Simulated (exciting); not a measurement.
Two BSE runs for the I L₃ edge of CsI, space group Fm-3m. Run A: exciting, all-electron LAPW+lo, LDA, exchange and screened direct term (singlet BSE), 3×3×3 shifted k points, 52 conduction bands, |G+q| up to 3 bohr⁻¹ (2 in the exchange term), full RPA screening with nempty = 85, Lorentzian half width 1.54 eV. Run B has a fault in its input.

Energy from the Kohn–Sham onset, core level to the lowest empty state found on the meshes used; one zero for both, scaled to A's maximum:

```
E (eV)     A     B
 -12.0  0.03  0.03
 -11.5  0.03  0.03
 -11.0  0.03  0.03
 -10.5  0.04  0.03
 -10.0  0.04  0.04
  -9.5  0.04  0.04
  -9.0  0.04  0.04
  -8.5  0.05  0.05
  -8.0  0.05  0.05
  -7.5  0.06  0.05
  -7.0  0.06  0.06
  -6.5  0.07  0.07
  -6.0  0.08  0.08
  -5.5  0.08  0.09
  -5.0  0.10  0.10
  -4.5  0.11  0.11
  -4.0  0.13  0.14
  -3.5  0.15  0.17
  -3.0  0.18  0.21
  -2.5  0.22  0.26
  -2.0  0.28  0.33
  -1.5  0.36  0.42
  -1.0  0.46  0.51
  -0.5  0.56  0.59
   0.0  0.65  0.64
   0.5  0.72  0.66
   1.0  0.75  0.66
   1.5  0.75  0.65
   2.0  0.74  0.65
   2.5  0.75  0.68
   3.0  0.79  0.73
   3.5  0.85  0.78
   4.0  0.91  0.82
   4.5  0.97  0.84
   5.0  0.99  0.84
   5.5  1.00  0.83
   6.0  0.97  0.79
   6.5  0.93  0.76
   7.0  0.89  0.74
   7.5  0.88  0.74
   8.0  0.88  0.75
   8.5  0.89  0.75
   9.0  0.90  0.76
   9.5  0.93  0.78
  10.0  0.96  0.81
  10.5  0.98  0.84
  11.0  0.97  0.86
  11.5  0.92  0.84
  12.0  0.86  0.79
  12.5  0.82  0.75
  13.0  0.80  0.72
  13.5  0.80  0.70
  14.0  0.81  0.68
  14.5  0.82  0.66
  15.0  0.83  0.65
  15.5  0.81  0.63
  16.0  0.77  0.60
  16.5  0.72  0.57
  17.0  0.67  0.53
  17.5  0.63  0.50
  18.0  0.59  0.48
  18.5  0.57  0.47
  19.0  0.57  0.46
  19.5  0.56  0.46
  20.0  0.56  0.47
  20.5  0.56  0.47
  21.0  0.55  0.47
```

What most likely went wrong in run B?

The basis cutoff rgkmax is far too low (basis cutoff rgkmax from 7 to 4.5). Against run A the r.m.s. difference is 15 %. The highest maximum lies at 10.9 eV (0.86), against 5.3 eV (1.00). The first bright state moves from -0.97 to -1.58 eV. The lowest bare transition of this run lies at -0.20 eV, against 0.40. A small basis shifts bands and core levels against each other. Other settings could leave a like mark; this is the change that was made.

Measured cost of this study's runs, whether or not they are used above (exciting, LDA, LAPW, CsI, 2 atoms, k-mesh 3×3×3), all on 4 MPI ranks of Intel Xeon at 2.50GHz (Skylake/Cascade Lake), shared host:

| run | empty bands | runs | wall time |
| --- | --- | --- | --- |
| SCF | – | 2 | 81 s to 1.9 min each |
| core-level BSE | 52 | 1 | 51 min |
| SCF (altered settings) | – | 1 | 75 s |
| core-level BSE (altered settings) | 52 | 1 | 40 min |

Each time is that of one step. Some steps read the files of earlier runs, which need not all be listed here.

[Banner, clock and machine lines of the logs are left out without a mark of their own.]

[Logs are printed without paths, hosts, clocks, repeated set-up lines and the standing remarks that a program may print on its own settings, such as how far it seeks lower states.]

[Hosts, paths, dates, database ids (printed as entryN), source tags and the programs' standing remarks are cut or masked in the printed files.]
